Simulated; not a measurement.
Computed results, one entry a study.

```cif
data_agbr
_symmetry_space_group_name_H-M 'Fm-3m'
_symmetry_Int_Tables_number 225
_cell_length_a 5.5838
_cell_length_b 5.5838
_cell_length_c 5.5838
_cell_angle_alpha 90.000
_cell_angle_beta 90.000
_cell_angle_gamma 90.000
_cell_volume 174.10
loop_
_atom_site_label
_atom_site_type_symbol
_atom_site_symmetry_multiplicity
_atom_site_Wyckoff_symbol
_atom_site_fract_x
_atom_site_fract_y
_atom_site_fract_z
_atom_site_occupancy
Ag1 Ag 4 a 0.00000 0.00000 0.00000 1
Br1 Br 4 b 0.50000 0.00000 0.00000 1
_calc_subject 'How AgBr (Fm-3m) expands on warming'
_calc_method 'DFT LDA, scalar-relativistic, plane waves, PAW'
_calc_program 'unnamed code'
_calc_settings_of_one_run 'cutoff 550 eV, 12×12×12 k-mesh, fixed occupations, search for lower states off, highest temperature 500 K, menu sort converge, 4×4×4 q-mesh, PAW set soft 2'
_calc_cost '7 runs, 1.8 h in all on 4 threads of Arm Neoverse V2, shared host (the runs of this entry)'
_calc_notes 'The database entry behind the starting cell differs from later determinations by our own check (about 0.6 % short of the room-temperature cell). The program’s warnings: thermal expansion settings. Between 298.15 and 450 K the bulk modulus falls by 74 % and the Grüneisen parameter grows; in this range the quasi-harmonic approximation, which lacks anharmonicity at fixed volume, tends to overshoot.'
_calc_settings_of_these_figures 'LDA, 550 eV, k 12×12×12, q 4×4×4'
_calc_c_p_at_298_k '26.96 J/mol-atom/K'
_calc_entropy_at_298_k '51.96 J/mol-atom/K'
_calc_isothermal_bulk_modulus_at_298_k '43.63 GPa'
_calc_volume_at_298_k '22.34 Å³/atom'
```

[Logs are printed without paths, hosts, clocks, repeated set-up lines and the standing remarks that a program may print on its own settings, such as how far it seeks lower states.]

[Hosts, paths, dates, database ids (printed as entryN), source tags and the programs' standing remarks are cut or masked in the printed files.]

[A step with changed settings may run another functional than the one named; its input shows which.]

[Pressures of single members of a volume series are the stress at the run's cutoff; with an incomplete basis they can lie off −dE/dV of the same runs, and they are not shown converged.]
